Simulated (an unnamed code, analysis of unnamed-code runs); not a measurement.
# Charge state 0 of V_Ti in K2TiF6 (P-3m1)

Aim: the structure, spin and electronic states of V_Ti in K2TiF6 (P-3m1) with charge 0. The model is a cell of 54 host atoms with 1 Ti taken out.

Program: the unnamed code. Level of theory: plane-wave PAW DFT, r2SCAN; relaxation and single points of a defect supercell. Results are calculated unless marked as measured.

## Step 1: Starting point

The cell holds 53 atoms: 12 K, 5 Ti and 36 F. Cell: a = 9.876 Å, b = 9.876 Å, c = 9.207 Å, α = 90.0°, β = 90.0°, γ = 120.0°. It derives from K2TiF6 (space group P-3m1). Nearest the centre at fractional (0.333, 0.667, 0.500): F48 at 1.87 Å, F14 at 1.87 Å, F46 at 1.87 Å, F16 at 1.87 Å, F52 at 1.87 Å, F11 at 1.87 Å, K32 at 3.57 Å, K1 at 3.57 Å.

Coordinates:

```xyz
53
Lattice="8.5531 4.9381 0.0000 -8.5531 4.9381 0.0000 0.0000 0.0000 9.2071" Properties=species:S:1:pos:R:3 pbc="T T T"
K    -5.7020    3.2921    3.2239
K     0.0000    3.2921    3.2239
K     5.7020    3.2921    3.2239
K    -2.8510    1.6460    1.3797
K     2.8510    1.6460    1.3797
K     0.0000    6.5842    1.3797
Ti    0.0000    0.0000    0.0000
Ti   -2.8510    4.9381    0.0000
Ti    2.8510    4.9381    0.0000
F     1.3483    0.7784    3.5605
F    -1.5027    5.7166    3.5605
F     4.1993    5.7166    3.5605
F    -1.3483    0.7784    3.5605
F    -4.1993    5.7166    3.5605
F     1.5027    5.7166    3.5605
F    -2.8510    3.3812    3.5605
F     2.8510    3.3812    3.5605
F     0.0000    8.3193    3.5605
F     0.0000    1.5569    1.0431
F    -2.8510    6.4950    1.0431
F     2.8510    6.4950    1.0431
F    -4.1993    4.1597    1.0431
F     1.5027    4.1597    1.0431
F     7.2048    4.1597    1.0431
F    -7.2048    4.1597    1.0431
F    -1.5027    4.1597    1.0431
F     4.1993    4.1597    1.0431
K    -5.7020    3.2921    7.8275
K     0.0000    3.2921    7.8275
K     5.7020    3.2921    7.8275
K    -2.8510    1.6460    5.9832
K     2.8510    1.6460    5.9832
K     0.0000    6.5842    5.9832
Ti    0.0000    0.0000    4.6036
Ti    2.8510    4.9381    4.6036
F     1.3483    0.7784    8.1640
F    -1.5027    5.7166    8.1640
F     4.1993    5.7166    8.1640
F    -1.3483    0.7784    8.1640
F    -4.1993    5.7166    8.1640
F     1.5027    5.7166    8.1640
F    -2.8510    3.3812    8.1640
F     2.8510    3.3812    8.1640
F     0.0000    8.3193    8.1640
F     0.0000    1.5569    5.6467
F    -2.8510    6.4950    5.6467
F     2.8510    6.4950    5.6467
F    -4.1993    4.1597    5.6467
F     1.5027    4.1597    5.6467
F     7.2048    4.1597    5.6467
F    -7.2048    4.1597    5.6467
F    -1.5027    4.1597    5.6467
F     4.1993    4.1597    5.6467
```

The host's dielectric constants go in as inputs: (2.35, 2.35, 2.30) for the electrons alone, (9.48, 9.48, 10.72) with the ions, from a response run on this crystal (DFPT, PBEsol) at that run's own cell.

The cell's shortest repeat is 9.2 Å.

## Step 2: Relaxation, r2SCAN

Random displacements of about 0.05 Å break the site symmetry at the start, so that the relaxation can reach a distorted minimum if there is one. Forces are taken at the zone centre alone.

q0.relax_smeared/input.yaml reads:

```yaml
crystal:
  lattice:
    - [8.55307385, 4.93811949, 0.0]
    - [-8.55307385, 4.93811949, 0.0]
    - [0.0, 0.0, 4.60356308]
  atoms:
    - { symbol: K, position: [0.0, 0.66666667, 0.70030452] }
    - { symbol: K, position: [0.33333333, 0.33333333, 0.70030452] }
    - { symbol: K, position: [0.66666667, 0.0, 0.70030452] }
    - { symbol: K, position: [0.0, 0.33333333, 0.29969548] }
    - { symbol: K, position: [0.33333333, 0.0, 0.29969548] }
    - { symbol: K, position: [0.66666667, 0.66666667, 0.29969548] }
    - { symbol: Ti, position: [0.0, 0.0, 0.0] }
    - { symbol: Ti, position: [0.33333333, 0.66666667, 0.0] }
    - { symbol: Ti, position: [0.66666667, 0.33333333, 0.0] }
    - { symbol: F, position: [0.15764019, 0.0, 0.77341388] }
    - { symbol: F, position: [0.49097353, 0.66666667, 0.77341388] }
    - { symbol: F, position: [0.82430686, 0.33333333, 0.77341388] }
    - { symbol: F, position: [0.0, 0.15764019, 0.77341388] }
    - { symbol: F, position: [0.33333333, 0.82430686, 0.77341388] }
    - { symbol: F, position: [0.66666667, 0.49097353, 0.77341388] }
    - { symbol: F, position: [0.17569314, 0.50902647, 0.77341388] }
    - { symbol: F, position: [0.50902647, 0.17569314, 0.77341388] }
    - { symbol: F, position: [0.84235981, 0.84235981, 0.77341388] }
    - { symbol: F, position: [0.15764019, 0.15764019, 0.22658612] }
    - { symbol: F, position: [0.49097353, 0.82430686, 0.22658612] }
    - { symbol: F, position: [0.82430686, 0.49097353, 0.22658612] }
    - { symbol: F, position: [0.17569314, 0.66666667, 0.22658612] }
    - { symbol: F, position: [0.50902647, 0.33333333, 0.22658612] }
    - { symbol: F, position: [0.84235981, 0.0, 0.22658612] }
    - { symbol: F, position: [0.0, 0.84235981, 0.22658612] }
    - { symbol: F, position: [0.33333333, 0.50902647, 0.22658612] }
    - { symbol: F, position: [0.66666667, 0.17569314, 0.22658612] }
  supercell: [1, 1, 2]
  defects: [{ vacancy: 34 }]
basis:
  ecutwfc: 500
  xc_grid: 2
hamiltonian:
  xc: r2scan
  pseudopotentials: { kind: paw, paw: { folder: soft_1 } }
kpoints:
  mp_grid: { grid: [1, 1, 1] }
scf:
  occupations: { method: fermi_dirac, width: 0.01 }
  max_iter: 100
output:
  forces: true
  charged_corrections: { epsilon: [2.35, 2.35, 2.3], static_epsilon: [9.48, 9.48, 10.72] }
relax:
  f_tol: 0.01
  max_steps: 80
  random_displacement: { amplitude: 0.05, seed: 1941 }
checkpoint:
  write: "../q0.relax_smeared.run"
  compress: false
  write_wavefunctions: true
  write_every: 100000
```

Command:

```sh
> dft run input.yaml --threads 4 --pin off --max-ram 11304MiB --backend cpu --events-out ev --progress --plain --runs-dir out
```

Numbers of over 12 decimals in the logs are rounded to 6 here.

The program printed:

```text
[... repeated set-up lines and file paths are left out, and long positions are rounded to six places ...]
Engine: dft, aarch64-unknown-linux-gnu
Pseudopotentials: kind: paw
Pseudopotential: K, paw, valence charge 9, recommended cutoff 500 eV (meta_gga), soft_1/K.paw
Pseudopotential: Ti, paw, valence charge 12, recommended cutoff 500 eV (meta_gga), soft_1/Ti.paw
Pseudopotential: F, paw, valence charge 7, recommended cutoff 500 eV (meta_gga), soft_1/F.paw
Functional definition: r2SCAN
  parameter k0 = 0.174
  parameter k1 = 0.065
  parameter a1 = 4.9479
  exchange = r2scan_x(k0 = k0, k1 = k1, a1 = a1)
  correlation = r2scan_c
Crystal: 53 atoms, lattice volume = 777.746 Å³
Basis set: ecut = 500 eV, 19761 PW (Γ), exchange–correlation on 150×150×144 points (8 copies of the dense FFT grid, shifted against one another)
Bands: 263, of which v1, the nominal top of the filled ones, is band 210 counted from 1 (209 counted from 0)
Symmetry: 1 space group operations
k-points: 1
Non-local potential: K, projectors of the file, l = 0: 3, l = 1: 2, l = 2: 2
Non-local potential: Ti, projectors of the file, l = 0: 3, l = 1: 2, l = 2: 3, l = 3: 1
Non-local potential: F, projectors of the file, l = 0: 2, l = 1: 2, l = 2: 1
PAW form: soft (Blöchl's): semilocal exchange-correlation on the pseudo side does not see the compensation charge
PAW frozen core: K, regenerated for the run's functional (the file was generated under x = pbe(κ = 0.804, μ = 0.219515), c = pbe(β = 0.066725))
PAW frozen core: Ti, regenerated for the run's functional (the file was generated under x = pbe(κ = 0.804, μ = 0.219515), c = pbe(β = 0.066725))
PAW frozen core: F, regenerated for the run's functional (the file was generated under x = pbe(κ = 0.804, μ = 0.219515), c = pbe(β = 0.066725))
PAW one-centre angular grid: K, 302 points (default); XC on 160 Gauss nodes
PAW one-centre angular grid: Ti, 590 points (default); XC on 160 Gauss nodes
PAW one-centre angular grid: F, 302 points (default); XC on 160 Gauss nodes
Initial density: superposition of atomic densities (chi_scale 0.1, normalization cell, long waves kept (reshape's long-wave potential 0.44 eV rms))
Initial wavefunctions: pseudopotential atomic-orbital guess
Functional: x = r2scan, c = r2scan; τ floored in thin density (d = 2e-4 eV/Å³)
SCF iter   1: F=—  HF=-60290.218781 eV  |F-HF|=—  |Δ(HF+E_count)|=         —  Δρ=3.04e-1  dr2=1.48e3  dr2_τ=2.79e1  ethr=3.10e-3  ⟨swp⟩=6.0  Hψ=987  notcnv=0  defer=24
preconditioner: auto → Resta (q_TF=auto, 2.462 Å⁻¹)  ε∞=4.8  [insulator: Δε(μ)=0.023 eV  Ē_g=11.728 eV  σ=0.010 eV  W_gap=0.52  n_scr=198 (ndim 8)  ℏωp=22.9 eV  f_vac=0.001  D(μ)=97.48/eV (n_scr^D=1410)  ε∞_Penn≈4.8]
SCF iter   2: F=—  HF=-60412.249077 eV  |F-HF|=—  |Δ(HF+E_count)|=    1.22e2  Δρ=2.39e-1  dr2=4.73e2  dr2_τ=4.38e1  ethr=3.10e-3  ⟨swp⟩=8.0  Hψ=1021  notcnv=0  defer=40
SCF iter   3: F=—  HF=-60306.833287 eV  |F-HF|=—  |Δ(HF+E_count)|=    1.05e2  Δρ=1.40e-1  dr2=2.37e2  dr2_τ=6.35e0  ethr=3.10e-3  ⟨swp⟩=5.0  Hψ=647  notcnv=0  defer=42
SCF iter   4: F=—  HF=-60279.128283 eV  |F-HF|=—  |Δ(HF+E_count)|=    2.77e1  Δρ=1.21e-1  dr2=1.87e2  dr2_τ=5.36e0  ethr=3.10e-3  ⟨swp⟩=3.0  Hψ=525  notcnv=0  defer=45
SCF iter   5: F=—  HF=-60255.168804 eV  |F-HF|=—  |Δ(HF+E_count)|=    2.40e1  Δρ=9.16e-2  dr2=1.04e2  dr2_τ=2.75e0  ethr=3.10e-3  ⟨swp⟩=2.0  Hψ=518  notcnv=0  defer=45
SCF iter   6: F=—  HF=-60249.929430 eV  |F-HF|=—  |Δ(HF+E_count)|=    5.24e0  Δρ=8.11e-2  dr2=6.34e1  dr2_τ=2.02e0  ethr=3.10e-3  ⟨swp⟩=2.0  Hψ=489  notcnv=0  defer=45
SCF iter   7: F=—  HF=-60250.764818 eV  |F-HF|=—  |Δ(HF+E_count)|=   8.35e-1  Δρ=8.49e-2  dr2=6.74e1  dr2_τ=2.34e0  ethr=3.10e-3  ⟨swp⟩=2.0  Hψ=489  notcnv=0  defer=45
SCF iter   8: F=—  HF=-60251.342953 eV  |F-HF|=—  |Δ(HF+E_count)|=   5.78e-1  Δρ=8.11e-2  dr2=4.84e1  dr2_τ=2.18e0  ethr=3.10e-3  ⟨swp⟩=3.0  Hψ=490  notcnv=0  defer=46
SCF iter   9: F=—  HF=-60250.283090 eV  |F-HF|=—  |Δ(HF+E_count)|=    1.06e0  Δρ=1.02e-1  dr2=9.83e1  dr2_τ=3.38e0  ethr=3.10e-3  ⟨swp⟩=4.0  Hψ=710  notcnv=0  defer=45
SCF iter  10: F=—  HF=-60246.321421 eV  |F-HF|=—  |Δ(HF+E_count)|=    3.96e0  Δρ=7.30e-2  dr2=3.71e1  dr2_τ=1.39e0  ethr=3.10e-3  ⟨swp⟩=2.0  Hψ=455  notcnv=0  defer=45
SCF iter  11: F=—  HF=-60246.543983 eV  |F-HF|=—  |Δ(HF+E_count)|=   2.23e-1  Δρ=9.15e-2  dr2=7.93e1  dr2_τ=2.92e0  ethr=3.10e-3  ⟨swp⟩=2.0  Hψ=474  notcnv=0  defer=45
SCF iter  12: F=—  HF=-60246.069566 eV  |F-HF|=—  |Δ(HF+E_count)|=   4.74e-1  Δρ=9.03e-2  dr2=7.92e1  dr2_τ=2.95e0  ethr=3.10e-3  ⟨swp⟩=2.0  Hψ=224  notcnv=0  defer=45
SCF iter  13: F=—  HF=-60245.286877 eV  |F-HF|=—  |Δ(HF+E_count)|=   7.83e-1  Δρ=8.19e-2  dr2=6.48e1  dr2_τ=2.48e0  ethr=3.10e-3  ⟨swp⟩=1.0  Hψ=303  notcnv=0  defer=45
SCF iter  14: F=—  HF=-60244.374159 eV  |F-HF|=—  |Δ(HF+E_count)|=   9.13e-1  Δρ=5.11e-2  dr2=2.30e1  dr2_τ=1.25e0  ethr=3.10e-3  ⟨swp⟩=2.0  Hψ=224  notcnv=0  defer=45
SCF iter  15: F=—  HF=-60246.604420 eV  |F-HF|=—  |Δ(HF+E_count)|=    2.23e0  Δρ=8.82e-2  dr2=7.76e1  dr2_τ=2.91e0  ethr=3.10e-3  ⟨swp⟩=2.0  Hψ=373  notcnv=0  defer=44  recentre
SCF iter  16: F=—  HF=-60244.141709 eV  |F-HF|=—  |Δ(HF+E_count)|=    2.46e0  Δρ=3.65e-2  dr2=9.92e0  dr2_τ=3.74e-1  ethr=3.10e-3  ⟨swp⟩=2.0  Hψ=311  notcnv=0  defer=44
SCF iter  17: F=—  HF=-60244.059423 eV  |F-HF|=—  |Δ(HF+E_count)|=   8.23e-2  Δρ=3.19e-2  dr2=6.36e0  dr2_τ=3.38e-1  ethr=2.36e-3  ⟨swp⟩=1.0  Hψ=303  notcnv=0  defer=44
SCF iter  18: F=—  HF=-60244.313016 eV  |F-HF|=—  |Δ(HF+E_count)|=   2.54e-1  Δρ=4.79e-2  dr2=1.74e1  dr2_τ=7.32e-1  ethr=1.51e-3  ⟨swp⟩=1.0  Hψ=219  notcnv=0  defer=44  recentre
SCF iter  19: F=—  HF=-60244.198059 eV  |F-HF|=—  |Δ(HF+E_count)|=   1.15e-1  Δρ=5.43e-2  dr2=2.81e1  dr2_τ=9.17e-1  ethr=1.51e-3  ⟨swp⟩=1.0  Hψ=219  notcnv=0  defer=44
SCF iter  20: F=—  HF=-60244.262155 eV  |F-HF|=—  |Δ(HF+E_count)|=   6.41e-2  Δρ=4.40e-2  dr2=1.43e1  dr2_τ=6.99e-1  ethr=1.51e-3  ⟨swp⟩=1.0  Hψ=219  notcnv=0  defer=44
SCF iter  21: F=—  HF=-60244.118512 eV  |F-HF|=—  |Δ(HF+E_count)|=   1.44e-1  Δρ=4.31e-2  dr2=1.43e1  dr2_τ=4.69e-1  ethr=1.51e-3  ⟨swp⟩=1.0  Hψ=303  notcnv=0  defer=44
SCF iter  22: F=—  HF=-60244.004062 eV  |F-HF|=—  |Δ(HF+E_count)|=   1.14e-1  Δρ=2.36e-2  dr2=4.08e0  dr2_τ=1.47e-1  ethr=1.51e-3  ⟨swp⟩=1.0  Hψ=219  notcnv=0  defer=44
SCF iter  23: F=—  HF=-60243.954434 eV  |F-HF|=—  |Δ(HF+E_count)|=   4.96e-2  Δρ=1.85e-2  dr2=2.35e0  dr2_τ=9.32e-2  ethr=9.71e-4  ⟨swp⟩=1.0  Hψ=219  notcnv=0  defer=44
SCF iter  24: F=—  HF=-60243.960498 eV  |F-HF|=—  |Δ(HF+E_count)|=   6.06e-3  Δρ=2.53e-2  dr2=5.45e0  dr2_τ=1.99e-1  ethr=5.59e-4  ⟨swp⟩=1.0  Hψ=219  notcnv=0  defer=44  recentre
[...]
relax step  17: F+E_penalty+E_count = -60247.48245169 eV  Δ(F+E_penalty+E_count) = -2.088e-5 eV  max|allowed force component| = 4.414e-2 eV/Å  Δτ_max = 0.0000 Å  (5 SCF iters, accepted)
relax step  18: F+E_penalty+E_count = -60247.49605736 eV  Δ(F+E_penalty+E_count) = -1.361e-2 eV  max|allowed force component| = 2.136e-1 eV/Å  Δτ_max = 0.1500 Å  (10 SCF iters, dr2 threshold 1.22e-7 eV, accepted)
relax step  19: F+E_penalty+E_count = -60247.51626712 eV  Δ(F+E_penalty+E_count) = -2.021e-2 eV  max|allowed force component| = 3.826e-1 eV/Å  Δτ_max = 0.1427 Å  (7 SCF iters, dr2 threshold 3.54e-5 eV, accepted)
relax step  20: F+E_penalty+E_count = -60247.54641697 eV  Δ(F+E_penalty+E_count) = -3.015e-2 eV  max|allowed force component| = 2.539e-1 eV/Å  Δτ_max = 0.1376 Å  (7 SCF iters, dr2 threshold 1.00e-4 eV, accepted)
relax step  21: F+E_penalty+E_count = -60247.58747157 eV  Δ(F+E_penalty+E_count) = -4.105e-2 eV  max|allowed force component| = 2.970e-1 eV/Å  Δτ_max = 0.1958 Å  (8 SCF iters, dr2 threshold 2.84e-5 eV, accepted)
relax step  22: F+E_penalty+E_count = -60247.61373153 eV  Δ(F+E_penalty+E_count) = -2.626e-2 eV  max|allowed force component| = 2.067e-1 eV/Å  Δτ_max = 0.1976 Å  (8 SCF iters, dr2 threshold 3.88e-5 eV, accepted)
relax step  23: F+E_penalty+E_count = -60247.62012649 eV  Δ(F+E_penalty+E_count) = -6.395e-3 eV  max|allowed force component| = 1.367e-1 eV/Å  Δτ_max = 0.1805 Å  (8 SCF iters, dr2 threshold 2.07e-5 eV, accepted)
relax step  24: F+E_penalty+E_count = -60247.62479094 eV  Δ(F+E_penalty+E_count) = -4.664e-3 eV  max|allowed force component| = 1.353e-1 eV/Å  Δτ_max = 0.0622 Å  (7 SCF iters, dr2 threshold 8.17e-6 eV, accepted)
relax step  25: F+E_penalty+E_count = -60247.62816719 eV  Δ(F+E_penalty+E_count) = -3.376e-3 eV  max|allowed force component| = 1.114e-1 eV/Å  Δτ_max = 0.0583 Å  (7 SCF iters, dr2 threshold 8.00e-6 eV, accepted)
relax step  26: F+E_penalty+E_count = -60247.63239850 eV  Δ(F+E_penalty+E_count) = -4.231e-3 eV  max|allowed force component| = 1.694e-2 eV/Å  Δτ_max = 0.0265 Å  (7 SCF iters, dr2 threshold 8.43e-6 eV, accepted)
relax step  27: F+E_penalty+E_count = -60247.63239879 eV  Δ(F+E_penalty+E_count) = -2.886e-7 eV  max|allowed force component| = 1.737e-2 eV/Å  Δτ_max = 0.0000 Å  (4 SCF iters, accepted)
SCF iter   1: F=—  HF=-60247.619750 eV  |F-HF|=—  |Δ(HF+E_count)|=         —  Δρ=1.13e-3  dr2=3.53e-3  dr2_τ=4.78e-2  ethr=8.50e-6  ⟨swp⟩=6.0  Hψ=713  notcnv=0  defer=48
SCF iter   2: F=—  HF=-60247.630995 eV  |F-HF|=—  |Δ(HF+E_count)|=   1.12e-2  Δρ=5.35e-4  dr2=7.36e-4  dr2_τ=1.32e-4  ethr=8.40e-7  ⟨swp⟩=2.0  Hψ=517  notcnv=0  defer=48
SCF iter   3: F=—  HF=-60247.631080 eV  |F-HF|=—  |Δ(HF+E_count)|=   8.45e-5  Δρ=2.15e-4  dr2=2.12e-4  dr2_τ=2.80e-5  ethr=1.75e-7  ⟨swp⟩=2.0  Hψ=407  notcnv=0  defer=48
SCF iter   4: F=—  HF=-60247.631062 eV  |F-HF|=—  |Δ(HF+E_count)|=   1.75e-5  Δρ=6.58e-5  dr2=1.91e-5  dr2_τ=2.08e-6  ethr=5.04e-8  ⟨swp⟩=2.0  Hψ=406  notcnv=0  defer=48
SCF iter   5: F=—  HF=-60247.632795 eV  |F-HF|=—  |Δ(HF+E_count)|=   1.73e-3  Δρ=2.55e-5  dr2=4.47e-6  dr2_τ=3.91e-7  ethr=4.55e-9  ⟨swp⟩=2.0  Hψ=405  notcnv=0  defer=48
SCF iter   6: F=—  HF=-60247.632794 eV  |F-HF|=—  |Δ(HF+E_count)|=   3.52e-7  Δρ=9.44e-6  dr2=6.06e-7  dr2_τ=5.87e-8  ethr=1.06e-9  ⟨swp⟩=2.0  Hψ=374  notcnv=0  defer=48
SCF iter   7: F=—  HF=-60247.632794 eV  |F-HF|=—  |Δ(HF+E_count)|=   9.60e-8  Δρ=4.76e-6  dr2=1.14e-7  dr2_τ=1.11e-8  ethr=1.44e-10  ⟨swp⟩=2.0  Hψ=359  notcnv=0  defer=48
SCF iter   8: F=-60247.632794 eV  HF=-60247.632794 eV  |F-HF|=7.89e-9  |Δ(HF+E_count)|=   5.56e-8  Δρ=1.64e-6  dr2=1.66e-8  dr2_τ=1.18e-9  ethr=2.38e-11  ⟨swp⟩=3.0  Hψ=686  notcnv=0
SCF 28 converged in 8 iterations: F = -60247.632794 eV  dr2 = 1.66e-8
relax step  28: F+E_penalty+E_count = -60247.63279432 eV  Δ(F+E_penalty+E_count) = -3.955e-4 eV  max|allowed force component| = 5.338e-3 eV/Å  Δτ_max = 0.0069 Å  (8 SCF iters, accepted)
NSCF: frozen V_eff on 1 k-points
the band table was solved once a step of the walk had ended and its energy, with any forces and stress, was formed, with the checks that follow a solve (1000 applications of the Hamiltonian). They found nothing against the state; [...]
iter 1 solved again at ethr=3.93e-12 eV; its pass at ethr=3.10e-3 eV (dr2=1.65e-8 eV) is discarded
SCF iter   1: F=—  HF=-60247.632794 eV  |F-HF|=—  |Δ(HF+E_count)|=         —  Δρ=1.64e-6  dr2=1.66e-8  dr2_τ=1.18e-9  ethr=3.93e-12  ⟨swp⟩=1.0  Hψ=732  notcnv=0
SCF iter   2: F=-60247.632794 eV  HF=-60247.632794 eV  |F-HF|=4.95e-10  |Δ(HF+E_count)|=  8.66e-10  Δρ=6.04e-7  dr2=3.22e-9  dr2_τ=3.41e-10  ethr=3.93e-12  ⟨swp⟩=3.0  Hψ=679  notcnv=0
SCF 29 converged in 2 iterations: F = -60247.632794 eV  dr2 = 3.22e-9
NSCF: frozen V_eff on 1 k-points
the band table was solved once a step of the walk had ended and its energy, with any forces and stress, was formed, with the checks that follow a solve (790 applications of the Hamiltonian). They found nothing against the state; [...]
SCF converged after 2 iterations
Free energy (F): -60247.632794 eV
Harris-Foulkes:  -60247.632794 eV  (|F-HF|=4.95e-10)
Internal energy: -60247.632794 eV  (E = F + TS)
E sigma→0 (E₀):  -60247.632794 eV
Fermi energy:    3.630012 eV
--- Per-component energies (eV) ---
  E_band       = -4297.542569
  E_kinetic    = 11604.712423
  E_local      = -36467.304913  (includes V_loc(G=0)·N_el)
  E_nonlocal   = 3540.174265
  E_hartree    = 13777.024504
  E_xc         = -4934.754068
  E_vxc        = -7106.992623  (∫ρ·V_xc dr)
  E_paw        = -22151.509622  (= ΣΔE_a)
  E_vpaw       = -3910.666231  (= ΣTr[D̂ρ^β])
  E_aug_tail   = 0.010099  (compensation charges beyond the density's cutoff)
  E_vtau       = 488.474570  (kinetic-family band-sum trace: ∫τ·v_τ [+ j·A + Jᵃ·Aᵃ] dr)
  E_ewald      = -25611.233876
  E_core_change = -4.751606  (= ΣΔE_core)
  E_smearing   = -0.000000  (= −TS)
  E_closure    = 0.000000  (closes the sum)
  Σ components = -60247.632794   (vs F -60247.632794, Δ=0.00e0)
--- Forces (eV/Å), atoms counted from 1 ---
  atom   1  K      0.00184608     0.00028147     0.00137441
  atom   2  K     -0.00069249     0.00069563     0.00032460
  atom   3  K      0.00091456    -0.00199808     0.00184889
  [... 7 atoms left out ...]
  atom  11  F      0.00252842     0.00039874    -0.00120250
  [... 2 atoms left out ...]
  atom  14  F      0.00017160     0.00047636     0.00064218
  [... 1 atom left out ...]
  atom  16  F     -0.00070651     0.00132378     0.00286686
  [... 15 atoms left out ...]
  atom  32  K      0.00051184    -0.00077389    -0.00073058
  [... 13 atoms left out ...]
  atom  46  F      0.00009093     0.00203943    -0.00060923
  [... 1 atom left out ...]
  atom  48  F     -0.00182923    -0.00123360     0.00345600
  [... 3 atoms left out ...]
  atom  52  F     -0.00009556    -0.00210859    -0.00303967
  [... 1 atom left out ...]
  max |Σ_I F_I| component: 6.16e-4 eV/Å
--- Band table (eV) ---
  k-point 0: bands = ["-56.7675", "-56.5913", "-56.5910", "-56.4321", [... 255 left out ...] "13.2518", "13.3226", "13.4290", "13.4569"]
--- Relaxed structure (28 steps of the walk, 26 accepted, 0 SCFs on fresh bases) ---
  F+E_penalty+E_count = -60247.63279432 eV   max|allowed force component| = 5.338e-3 eV/Å
  atoms:
    - { symbol: K, position: [-0.006157, 0.667024, 0.379192] }
    - { symbol: K, position: [0.362100, 0.355017, 0.338871] }
    - { symbol: K, position: [0.672968, -0.020532, 0.338245] }
    [... 7 atoms left out ...]
    - { symbol: F, position: [0.545315, 0.668236, 0.385344] }
    [... 2 atoms left out ...]
    - { symbol: F, position: [0.327600, 0.775476, 0.357764] }
    [... 1 atom left out ...]
    - { symbol: F, position: [0.257769, 0.500868, 0.508926] }
    [... 15 atoms left out ...]
    - { symbol: K, position: [0.304715, -0.021995, 0.659824] }
    [... 13 atoms left out ...]
    - { symbol: F, position: [0.409065, 0.831844, 0.490026] }
    [... 1 atom left out ...]
    - { symbol: F, position: [0.121534, 0.664786, 0.613292] }
    [... 3 atoms left out ...]
    - { symbol: F, position: [0.339229, 0.557509, 0.641177] }
    [... 1 atom left out ...]
```

It took 9.6 min on 4 threads of Arm Neoverse V1, shared host; peak memory 1.4 GiB; 37 min of CPU time.

(Part 1 of 2 ends here.)

[Logs are printed without paths, hosts, clocks, repeated set-up lines and the standing remarks that a program may print on its own settings, such as how far it seeks lower states.]

[Hosts, paths, dates, database ids (printed as entryN), source tags and the programs' standing remarks are cut or masked in the printed files.]

[A defect's name tells the site on which it was built; relaxed atoms can leave that site.]

[For some hosts the program warned that the k-mesh of the response run may be too coarse for force constants and the static dielectric constant; such warnings are not shown here.]
